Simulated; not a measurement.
**WO3 (P6/mmm): the gap up the ladder of methods**

Aim: the gap of WO3 (P6/mmm) at several levels of theory on one structure, with the time that each takes.

Main program and level: unnamed code; density functionals, hybrids and G0W0, plane waves, PAW.

In doubt: masses and optical values from hybrid runs of this build are listed as unsure (step 7), which bears on the screening that GW takes from such a start.

### 1. Starting point

The structure is hexagonal, space group P6/mmm (No. 191). Conventional cell: a = 7.298 Å, b = 7.298 Å, c = 3.899 Å, α = 90.00°, β = 90.00°, γ = 120.00°. Nearest to W lie 6 O at 1.89 to 1.95 Å. Nearest to O lie 2 W at 1.95 Å. O has 2 W at 1.89 Å nearest. Farther neighbours and most contacts between anions are not listed.

The cell and positions come from the Crystallography Open Database and are kept as given unless a step says otherwise. Spin-orbit coupling is left out unless a step names it. The default PAW set here is soft_2. Its files were made with PBE.

### 2. LDA on the 6×6×6 mesh

Levels along a band path and on the mesh show where this functional puts the band edges.

This step: DFT, LDA, plane waves, PAW.

File input.yaml:

```yaml
crystal:
  lattice:
    - [7.298, 0.0, 0.0]
    - [-3.649, 6.3202533968, 0.0]
    - [0.0, 0.0, 3.899]
  atoms:
    - { symbol: W, position: [0.5, 0.0, 0.0] }
    - { symbol: W, position: [0.5, 0.5, 0.0] }
    - { symbol: W, position: [0.0, 0.5, 0.0] }
    - { symbol: O, position: [0.5, 0.0, 0.5] }
    - { symbol: O, position: [0.5, 0.5, 0.5] }
    - { symbol: O, position: [0.0, 0.5, 0.5] }
    - { symbol: O, position: [0.212, 0.424, 0.0] }
    - { symbol: O, position: [0.788, 0.212, 0.0] }
    - { symbol: O, position: [0.576, 0.788, 0.0] }
    - { symbol: O, position: [0.788, 0.576, 0.0] }
    - { symbol: O, position: [0.212, 0.788, 0.0] }
    - { symbol: O, position: [0.424, 0.212, 0.0] }
kpoints:
  mp_grid: { grid: [6, 6, 6] }
  band_path:
    path:
      - [[0.0, 0.0, 0.0], [0.5, 0.0, 0.0], [0.33333333, 0.33333333, 0.0], [0.0, 0.0, 0.0], [0.0, 0.0, 0.5], [0.5, 0.0, 0.5], [0.33333333, 0.33333333, 0.5], [0.0, 0.0, 0.5]]
      - [[0.5, 0.0, 0.5], [0.5, 0.0, 0.0]]
      - [[0.33333333, 0.33333333, 0.5], [0.33333333, 0.33333333, 0.0]]
    npoints: 10
hamiltonian:
  xc: lda
scf:
  occupations: { method: fermi_dirac, width: 0.02 }
  n_extra_bands: 8
output:
  eigenvalues: true
  write_density: true
  write_potential: true
  elf: true
  volumetric_format: npy
```

Started as:

```bash
dft run input.yaml --threads 3 --pin off --max-ram 92160MiB --backend cuda --events-out ev --progress --plain --runs-dir out --devices 1 --max-vram 13GiB
```

Numbers of over 12 decimals in the logs are rounded to 6 here.

Output:

```text
scf.n_extra_bands = 8 over 48 filled bands (N_el = 96.0): the run solves 56 bands
GPUs: using 1 of 1 available (devices: 1).
Engine: dft, x86_64-unknown-linux-gnu
Pseudopotentials: kind: paw
Pseudopotential: W, paw, valence charge 14, recommended cutoff 420 eV (normal), W.paw
Pseudopotential: O, paw, valence charge 6, recommended cutoff 420 eV (normal), O.paw
Functional definition: SPW92
  exchange = slater_x
  correlation = pw_c
device memory: the entry about to start is reckoned to put 3.5 GiB on a device that reports 69.9 GiB free (of which the cap on the GPU budget leaves the run 13.0 GiB)
GPU FFT provider: cuFFT
GPU libraries: cuBLAS 13.8.2, cuFFT 12.4.0, cuSOLVER 12.3.4
Crystal: 12 atoms, lattice volume = 179.842 Å³
Basis set: ecut = 420 eV, 3493 PW (Γ)
Bands: 56, of which v1, the nominal top of the filled ones, is band 48 counted from 1 (47 counted from 0)
Symmetry: 24 space group operations
Space group: P6/mmm (ITA 191), of the structure as read, at distance tolerance 5.6e-5 Å
k-points: 28 of 216
Non-local potential: W, projectors of the file, l = 0: 3, l = 1: 2, l = 2: 2, l = 3: 1
Non-local potential: O, projectors of the file, l = 0: 2, l = 1: 2, l = 2: 1
PAW form: soft (Blöchl's): semilocal exchange-correlation on the pseudo side does not see the compensation charge
PAW frozen core: W, regenerated for the run's functional, and the local potential with it (the file was generated under x = pbe(κ = 0.804, μ = 0.219515), c = pbe(β = 0.066725))
PAW frozen core: O, regenerated for the run's functional, and the local potential with it (the file was generated under x = pbe(κ = 0.804, μ = 0.219515), c = pbe(β = 0.066725))
PAW one-centre angular grid: W, 590 points (default); XC on 64 Gauss nodes
PAW one-centre angular grid: O, 110 points (default); XC on 64 Gauss nodes
Initial density: superposition of atomic densities (neutral atoms: chi_scale 0, normalization atom), corrected by the library's trained network
Initial wavefunctions: pseudopotential atomic-orbital guess
GPU buffer pool allocated for 67500 grid points (all kernels)
GPU transforms: local potential and band sums: pruned to the plane-wave sphere, on 50×50×27
Functional: x = slater, c = lda
SCF iter   1: F=—  HF=-35389.709789 eV  |F-HF|=—  |Δ(HF+E_count)|=         —  Δρ=2.05e-2  dr2=7.61e-1  ethr=1.77e-3  ⟨swp⟩=6.6  Hψ=6024  notcnv=0
preconditioner: auto → Resta (q_TF=auto, 2.457 Å⁻¹)  ε∞=6.7  [insulator: Δε(μ)=0.172 eV  Ē_g=9.801 eV  σ=0.020 eV  W_gap=0.96  n_scr=44 (ndim 8)  ℏωp=23.5 eV  f_vac=0.258  D(μ)=0.04/eV (n_scr^D=0)  ε∞_Penn≈6.7  vacuum switching on, ρ_ref=7.0e-3 e/Å³]
SCF iter   2: F=—  HF=-35389.580642 eV  |F-HF|=—  |Δ(HF+E_count)|=   1.29e-1  Δρ=8.78e-3  dr2=1.11e-1  ethr=7.92e-4  ⟨swp⟩=2.1  Hψ=2820  notcnv=0
SCF iter   3: F=—  HF=-35389.559013 eV  |F-HF|=—  |Δ(HF+E_count)|=   2.16e-2  Δρ=2.29e-3  dr2=5.78e-3  ethr=1.16e-4  ⟨swp⟩=2.1  Hψ=2588  notcnv=0
SCF iter   4: F=—  HF=-35389.558154 eV  |F-HF|=—  |Δ(HF+E_count)|=   8.59e-4  Δρ=9.86e-4  dr2=1.60e-3  ethr=6.02e-6  ⟨swp⟩=2.4  Hψ=2794  notcnv=0
SCF iter   5: F=—  HF=-35389.558114 eV  |F-HF|=—  |Δ(HF+E_count)|=   4.03e-5  Δρ=2.80e-4  dr2=1.59e-4  ethr=1.67e-6  ⟨swp⟩=2.0  Hψ=2324  notcnv=0
SCF iter   6: F=—  HF=-35389.557473 eV  |F-HF|=—  |Δ(HF+E_count)|=   6.40e-4  Δρ=1.29e-4  dr2=4.25e-5  ethr=1.66e-7  ⟨swp⟩=2.0  Hψ=2453  notcnv=0
SCF iter   7: F=—  HF=-35389.557590 eV  |F-HF|=—  |Δ(HF+E_count)|=   1.17e-4  Δρ=5.59e-5  dr2=7.25e-6  ethr=4.43e-8  ⟨swp⟩=1.5  Hψ=1630  notcnv=0
SCF iter   8: F=-35389.557590 eV  HF=-35389.557590 eV  |F-HF|=3.16e-8  |Δ(HF+E_count)|=   4.15e-7  Δρ=5.48e-6  dr2=6.38e-8  ethr=1.04e-10  ⟨swp⟩=2.2  Hψ=4821  notcnv=0
SCF 1 converged in 8 iterations: F = -35389.557590 eV  dr2 = 6.38e-8
[...]
device memory: the entry about to start is reckoned to put 3.4 GiB on a device that reports 61.2 GiB free (of which the cap on the GPU budget leaves the run 13.0 GiB)
NSCF: frozen V_eff on 93 k-points
SCF converged after 8 iterations
Free energy (F): -35389.557590 eV
Harris-Foulkes:  -35389.557590 eV  (|F-HF|=3.16e-8)
Internal energy: -35389.557590 eV  (E = F + TS)
E sigma→0 (E₀):  -35389.557590 eV
Entropy (-TS):   -0.000000 eV (-0.000 meV/atom)
Fermi energy:    4.897176 eV
--- Per-component energies (eV) ---
  E_band       = -1188.130236
  E_kinetic    = 2897.584816
  E_local      = -10065.970735  (includes V_loc(G=0)·N_el)
  E_nonlocal   = 457.257162
  E_hartree    = 3888.934108
  E_xc         = -1435.003801
  E_vxc        = -1539.134660  (∫ρ·V_xc dr)
  E_paw        = -26248.697111  (= ΣΔE_a)
  E_vpaw       = -715.766387  (= ΣTr[D̂ρ^β])
  E_aug_tail   = 0.022445  (compensation charges beyond the density's cutoff)
  E_ewald      = -4885.406227
  E_core_change = 1.721752  (= ΣΔE_core)
  E_smearing   = -0.000000  (= −TS)
  E_closure    = 0.000000  (closes the sum)
  Σ components = -35389.557590   (vs F -35389.557590, Δ=0.00e0)
--- Band table (eV; the first three rows and the last of 28) ---
  k-point 0: bands = [... 44 lower, 3.5385, 3.6890, 3.7336, 3.7336, 5.1357, 5.2543, 5.2543, 7.0086, ... 4 higher]
  k-point 1: bands = [... 44 lower, 3.3264, 3.5688, 3.5998, 3.5998, 6.2389, 6.3216, 6.3216, 7.0174, ... 4 higher]
  k-point 2: bands = [... 44 lower, 3.3280, 4.2831, 4.3594, 4.3594, 7.0309, 7.0309, 7.6987, 7.7583, ... 4 higher]
  k-point 27: bands = [... 44 lower, 3.7857, 4.3152, 4.4049, 4.4049, 7.0880, 8.5836, 8.5836, 8.6098, ... 4 higher]
```

Wall time 9.5 s (1 × NVIDIA H100 80GB HBM3 (shared by 6 runs) with 3 threads of AMD EPYC 7R13 (Zen 3), shared host); peak memory 1 GiB; 6.5 s of CPU time.

Numbers from this step:

```
filled bands         : 48
gap                  : 0.5146 eV
valence top at       : A
conduction bottom at : Γ
least direct gap     : 1.402 eV
```

Over mesh and path the gap is 0.515 eV, from k = (0.000, 0.000, 0.500) to k = Γ. The least direct gap found is 1.402 eV, at k = Γ.

### 3. LDA+SOC on the 6×6×6 mesh

This run has two-component orbitals with spin-orbit coupling.

This step: DFT, LDA with spin-orbit coupling, plane waves, PAW.

input.yaml, the sections that differ from step 2:

```yaml
kpoints:
  mp_grid: { grid: [6, 6, 6] }
  band_path:
    path:
      - [0.0, 0.0, 0.0]
      - [0.5, 0.0, 0.0]
      - [0.33333333, 0.33333333, 0.0]
      - [0.0, 0.0, 0.5]
      - [0.5, 0.0, 0.5]
      - [0.33333333, 0.33333333, 0.5]
    npoints: 1
scf:
  occupations: { method: fermi_dirac, width: 0.02 }
  n_extra_bands: 16
magnetization:
  noncollinear: true
  spin_orbit: true
output:
  eigenvalues: true
# crystal, hamiltonian: as in step 2
```

Output:

```text
[...]
GPUs: using 1 of 1 available (devices: 1).
[...]
non-collinear run that drives no moment, with spin-orbit: no starting moment large enough to seed its density (crystal.atoms[].spin), no starting occupations that ask for one, no magnetisation constraint and no magnetic field, so the semilocal B_xc is pinned to zero
[...]
GPU FFT provider: cuFFT
GPU libraries: cuBLAS 13.8.2, cuFFT 12.4.0, cuSOLVER 12.3.4
Crystal: 12 atoms, lattice volume = 179.842 Å³
Basis set: ecut = 420 eV, 3493 PW (Γ)
Bands: 112, of which v1, the nominal top of the filled ones, is band 96 counted from 1 (95 counted from 0)
Symmetry: 24 space group operations + 24 with time reversal
[...]
k-points: 28 of 216
Projection manifold: j_resolved (fully-relativistic pseudo-atomic orbitals)
[...]
GPU buffer pool allocated for 67500 grid points (all kernels)
[...]
site 7: m = (+0.0000, +0.0000, +0.0000) μB, |m| = 0.0000 μB  (R = 0.78 Å)
  site 8: m = (+0.0000, +0.0000, +0.0000) μB, |m| = 0.0000 μB  (R = 0.78 Å)
  site 9: m = (+0.0000, +0.0000, +0.0000) μB, |m| = 0.0000 μB  (R = 0.78 Å)
  site 10: m = (+0.0000, +0.0000, +0.0000) μB, |m| = 0.0000 μB  (R = 0.78 Å)
  site 11: m = (+0.0000, +0.0000, +0.0000) μB, |m| = 0.0000 μB  (R = 0.78 Å)
Free energy (F): -35460.452821 eV
[...]
Internal energy: -35460.452821 eV  (E = F + TS)
E sigma→0 (E₀):  -35460.452821 eV
Entropy (-TS):   -0.000000 eV (-0.000 meV/atom)
Fermi energy:    4.873581 eV
[...]
--- Band table (eV; the first three rows and the last of 28) ---
  k-point 0: bands = [... 92 lower, 3.7287, 3.7287, 3.7612, 3.7612, 5.0933, 5.0933, 5.1076, 5.1076, ... 12 higher]
  k-point 1: bands = [... 92 lower, 3.5784, 3.5784, 3.6213, 3.6213, 6.1802, 6.1802, 6.1964, 6.1964, ... 12 higher]
  k-point 2: bands = [... 92 lower, 4.3472, 4.3472, 4.3695, 4.3695, 6.7874, 6.7874, 7.2266, 7.2266, ... 12 higher]
  k-point 27: bands = [... 92 lower, 4.3981, 4.3981, 4.4104, 4.4104, 7.0721, 7.0721, 8.3839, 8.3839, ... 12 higher]
[key lines of the parts left out:]
SCF converged after 11 iterations
Magnetization: |M| = 0.0000 μB,  M = (+0.0000, +0.0000, +0.0000) μB
```

It took 13 s on 1 × NVIDIA H100 80GB HBM3 (shared by 6 runs) with 3 threads; peak memory 1 GiB; 21 s of CPU time.

Numbers from this step:

| Quantity | Value |
| --- | --- |
| gap | 0.4667 eV |
| valence top at | A |
| conduction bottom at | Γ |
| least direct gap | 1.332 eV |

Over mesh and listed points the gap is 0.467 eV, from k = (0.000, 0.000, 0.500) to k = Γ. The least direct gap found is 1.332 eV, at k = Γ. LDA+SOC against LDA: 0.467 − 0.515 = −0.048 eV, with the same mesh, set of files (read in its fully relativistic form for the spin-orbit run) and cutoff, and both edges at the same k points. The spin-orbit run sees mesh and listed points alone, so its gap is an upper bound: the coupling can move an edge off these points, and the change over the zone, its sign included where it is small, is not known.

### 4. HSE06 on the 3×3×4 mesh

HSE06 mixes in a quarter of exact exchange at short range.

This step: DFT, HSE06, plane waves, PAW.

Edit input.yaml of step 3 so:

```diff
@@ -19,3 +19,3 @@
 kpoints:
-  mp_grid: { grid: [6, 6, 6] }
+  mp_grid: { grid: [3, 3, 4] }
   band_path:
@@ -30,9 +30,6 @@
 hamiltonian:
-  xc: lda
+  xc: hse06
 scf:
-  occupations: { method: fermi_dirac, width: 0.02 }
-  n_extra_bands: 16
-magnetization:
-  noncollinear: true
-  spin_orbit: true
+  occupations: { method: fixed }
+  n_extra_bands: 8
 output:
```

Output:

```text
[...]
GPUs: using 1 of 1 available (devices: 1).
[...]
davidson cushion auto → on  (no smearing: the cushion is to keep the highest requested band from converging to the state above it; pin scf.eigensolver.cushion to override)
[...]
GPU FFT provider: cuFFT
GPU libraries: cuBLAS 13.8.2, cuFFT 12.4.0, cuSOLVER 12.3.4
Crystal: 12 atoms, lattice volume = 179.842 Å³
Basis set: ecut = 420 eV, 3493 PW (Γ)
[...]
E sigma→0 (E₀):  -36263.792489 eV
Fermi energy:    3.929372 eV
[...]
--- Band table (eV; the first three rows and the last of 9) ---
  k-point 0: bands = [... 44 lower, 2.8204, 2.9718, 3.0143, 3.0143, 5.5834, 5.7105, 5.7105, 7.5111, ... 4 higher]
  k-point 1: bands = [... 44 lower, 2.5325, 3.2457, 3.3103, 3.3103, 7.5291, 7.5291, 7.5311, 7.6118, ... 4 higher]
  k-point 2: bands = [... 44 lower, 2.5412, 3.8484, 3.9294, 3.9294, 7.5441, 7.5441, 9.0467, 9.1032, ... 4 higher]
  k-point 8: bands = [... 44 lower, 3.0497, 3.6053, 3.7000, 3.7000, 7.6491, 9.3287, 9.3287, 9.3424, ... 4 higher]
[key lines of the parts left out:]
Free energy (F): -36263.792489 eV
```

The job ended after 33 s (1 × NVIDIA H100 80GB HBM3 (shared by 6 runs) with 3 threads; peak memory 1.4 GiB; 52 s of CPU time).

Numbers from this step:

* gap: 1.654 eV
* valence top at: A
* conduction bottom at: Γ
* least direct gap: 2.569 eV
* exact-exchange fraction: 0.25

Over mesh and listed points the gap is 1.654 eV, from k = (0.000, 0.000, 0.500) to k = Γ. The least direct gap found is 2.569 eV, at k = Γ. HSE06 against LDA: 1.654 − 0.515 = +1.139 eV. The runs also differ in mesh (6×6×6 and 3×3×4), so how much of this comes from the functional alone is not known.

### 5. PBE0 on the 3×3×4 mesh

PBE0 mixes in a quarter of exact exchange at all distances.

This step: DFT, PBE0, plane waves, PAW.

Edit input.yaml of step 4 so:

```diff
@@ -30,3 +30,3 @@
 hamiltonian:
-  xc: hse06
+  xc: pbe0
 scf:
```

Output:

```text
[...]
GPUs: using 1 of 1 available (devices: 1).
[...]
GPU FFT provider: cuFFT
GPU libraries: cuBLAS 13.8.2, cuFFT 12.4.0, cuSOLVER 12.3.4
Crystal: 12 atoms, lattice volume = 179.842 Å³
Basis set: ecut = 420 eV, 3493 PW (Γ)
Bands: 56, of which v1, the nominal top of the filled ones, is band 48 counted from 1 (47 counted from 0)
Symmetry: 24 space group operations
[...]
k-points: 9 of 36
[...]
E sigma→0 (E₀):  -36257.131194 eV
Fermi energy:    3.533994 eV
[...]
--- Band table (eV; the first three rows and the last of 9) ---
  k-point 0: bands = [... 44 lower, 2.4564, 2.6028, 2.6453, 2.6453, 5.9113, 6.0426, 6.0426, 7.8755, ... 4 higher]
  k-point 1: bands = [... 44 lower, 2.1571, 2.8505, 2.9145, 2.9145, 7.8940, 7.8940, 7.8977, 7.9811, ... 4 higher]
  k-point 2: bands = [... 44 lower, 2.1654, 3.4528, 3.5340, 3.5340, 7.9094, 7.9094, 9.4418, 9.4997, ... 4 higher]
  k-point 8: bands = [... 44 lower, 2.6569, 3.2108, 3.3067, 3.3067, 8.0138, 9.7225, 9.7225, 9.7362, ... 4 higher]
[key lines of the parts left out:]
Free energy (F): -36257.131194 eV
```

Wall time 27 s (1 × NVIDIA H100 80GB HBM3 (shared by 6 runs) with 3 threads); peak memory 1.4 GiB; 40 s of CPU time.

This step gave:

```yaml
gap: 2.377 eV
valence_top_at: A
conduction_bottom_at: Γ
least_direct_gap: 3.266 eV
exact_exchange_fraction: 0.25
```

Over mesh and listed points the gap is 2.377 eV, from k = (0.000, 0.000, 0.500) to k = Γ. The least direct gap found is 3.266 eV, at k = Γ. PBE0 against HSE06: 2.377 − 1.654 = +0.723 eV, with the same mesh, files and cutoff, and both edges at the same k points.

### 6. G0W0@LDA, 3×3×4 mesh, 986 empty bands, screening to 180 eV

G0W0 replaces the xc potential by a self-energy built once from the orbitals of the start. Levels are corrected in the window of bands that the input names, at points of the mesh.

This step: G0W0 on LDA, plane waves, PAW.

Edit input.yaml of step 5 so:

```diff
@@ -20,17 +20,11 @@
   mp_grid: { grid: [3, 3, 4] }
-  band_path:
-    path:
-      - [0.0, 0.0, 0.0]
-      - [0.5, 0.0, 0.0]
-      - [0.33333333, 0.33333333, 0.0]
-      - [0.0, 0.0, 0.5]
-      - [0.5, 0.0, 0.5]
-      - [0.33333333, 0.33333333, 0.5]
-    npoints: 1
 hamiltonian:
-  xc: pbe0
+  xc: lda
 scf:
   occupations: { method: fixed }
-  n_extra_bands: 8
-output:
-  eigenvalues: true
+gw:
+  n_empty_bands: 986
+  ecut_chi: 180.0
+  qp_bands: [v4, c4]
+  qp_kpoints: band_edges
+  screening: { model: contour_deformation }
```

Output:

```text
GPUs: using 1 of 1 available (devices: 1).
[...]
GPU FFT provider: cuFFT
GPU libraries: cuBLAS 13.8.2, cuFFT 12.4.0, cuSOLVER 12.3.4
Crystal: 12 atoms, lattice volume = 179.842 Å³
Basis set: ecut = 420 eV, 3493 PW (Γ)
Bands: 60, of which v1, the nominal top of the filled ones, is band 48 counted from 1 (47 counted from 0)
Symmetry: 24 space group operations
[...]
k-points: 9 of 36
[...]
0    52      6.9968   -17.4359    -4.3115   -22.4590  0.7224     7.7258     7.7084  root
[...]
8    49      7.0764   -16.4449    -4.5137   -21.6459  0.7243     7.7804     7.7637  root
     8    50      8.5815   -16.9779    -5.2093   -22.8567  0.6775     9.2727     9.2511  root
     8    51      8.5815   -16.9779    -5.2093   -22.8567  0.6775     9.2727     9.2511  root
     8    52      8.5980   -16.9806    -5.3774   -23.0672  0.6841     9.3317     9.3073  root
[key lines of the parts left out:]
SCF converged after 8 iterations
Free energy (F): -35389.489410 eV
Fermi energy:    4.634056 eV
```

Run time: 72 s. Hardware: 1 × NVIDIA H100 80GB HBM3 (shared by 6 runs) with 3 threads; peak memory 3.2 GiB; 2 min of CPU time.

This step gave:

* bands summed: 1034
* RPA ε∞ on this mesh (eigenvalues): 8.556, 8.556, 15.86
* plane waves in the screening matrix: 975
* G0W0 gap over the corrected points: 1.274 eV
* k of the valence top: 0, 0, -0.5
* k of the conduction bottom: 0, 0, 0
* starting gap on the mesh: 0.4886 eV
* Z at the valence top: 0.6692
* Z at the conduction bottom: 0.7498
* least direct G0W0 gap over the corrected points: 2.184 eV

Over 7 of 9 irreducible mesh points the G0W0 gap is 1.274 eV, from k = (0.000, 0.000, -0.500) to k = Γ. The LDA gap of this run on the mesh is 0.489 eV. The two states that bound the G0W0 gap lie that far apart at the start, so the correction of the gap is 1.274 − 0.489 = +0.785 eV.

### 7. G0W0@HSE06, 3×3×4 mesh, 986 empty bands, screening to 180 eV

This step: G0W0 on HSE06, plane waves, PAW.

Edit input.yaml of step 6 so:

```diff
@@ -21,3 +21,3 @@
 hamiltonian:
-  xc: lda
+  xc: hse06
 scf:
```

Output:

```text
GPUs: using 1 of 1 available (devices: 1).
[...]
GPU FFT provider: cuFFT
GPU libraries: cuBLAS 13.8.2, cuFFT 12.4.0, cuSOLVER 12.3.4
Crystal: 12 atoms, lattice volume = 179.842 Å³
Basis set: ecut = 420 eV, 3493 PW (Γ)
Bands: 60, of which v1, the nominal top of the filled ones, is band 48 counted from 1 (47 counted from 0)
Symmetry: 24 space group operations
[...]
k-points: 9 of 36
[...]
0    51      5.7104   -15.1347    -4.3181   -19.6464  0.7903     5.9045     5.9040  root
     0    52      7.5110   -16.9149    -4.2125   -21.4629  0.7709     7.8482     7.8465  root
[...]
8    49      7.6491   -16.0236    -4.3530   -20.6445  0.7710     7.9181     7.9169  root
     8    50      9.3286   -16.6324    -4.8731   -21.7426  0.7341     9.5671     9.5657  root
     8    51      9.3286   -16.6324    -4.8731   -21.7426  0.7341     9.5671     9.5657  root
     8    52      9.3423   -16.6465    -5.0004   -21.8949  0.7386     9.5918     9.5903  root
[key lines of the parts left out:]
Free energy (F): -36263.792489 eV
Fermi energy:    3.929306 eV
```

Elapsed: 2.6 min, on 1 × NVIDIA H100 80GB HBM3 (shared by 6 runs) with 3 threads; peak memory 3.7 GiB.

Numbers from this step:

```yaml
bands_summed: 1034
rpa_eps_infinity_on_this_mesh_eigenvalues: 5.188, 5.188, 6.901
plane_waves_in_the_screening_matrix: 975
g0w0_gap_over_the_corrected_points: 1.513 eV
k_of_the_valence_top: 0, 0, -0.5
k_of_the_conduction_bottom: 0, 0, 0
starting_gap_on_the_mesh: 1.654 eV
z_at_the_valence_top: 0.7217
z_at_the_conduction_bottom: 0.7916
least_direct_g0w0_gap_over_the_corrected_points: 2.490 eV
```

Over 7 of 9 irreducible mesh points the G0W0 gap is 1.513 eV, from k = (0.000, 0.000, -0.500) to k = Γ. The HSE06 gap of this run on the mesh is 1.654 eV. The two states that bound the G0W0 gap lie that far apart at the start, so the correction of the gap is 1.513 − 1.654 = −0.141 eV. G0W0@HSE06 against G0W0@LDA with 1034 bands: 1.513 − 1.274 = +0.239 eV, with the same mesh, files and cutoffs, and both edges at the same k points.

[end of part 1 of 2]

[Paths, hosts, dates, memory and timing lines, banners, echoed tables and standing remarks are left out of the program output.]

[Logs are printed without paths, hosts, clocks, repeated set-up lines and the standing remarks that a program may print on its own settings, such as how far it seeks lower states.]

[Runs of the session that timed out or met a known fault of the program may be left out.]

[Cells called generated may have been cut or substituted from an entry of the Crystallography Open Database or the Materials Project.]

[Hosts, paths, dates, database ids (printed as entryN), source tags and the programs' standing remarks are cut or masked in the printed files.]

[Where an RPA ε∞ is given, it is that of the G0W0 mesh and is not shown converged in it. Names of k-points follow the symmetry that the program found, which can be lower than the space group named. Band edges on a path are those of the sampled points; other points can move an edge, and change direct to indirect where valleys lie close.]

[Hybrid gaps are those of their k-mesh and are not shown converged in it.]
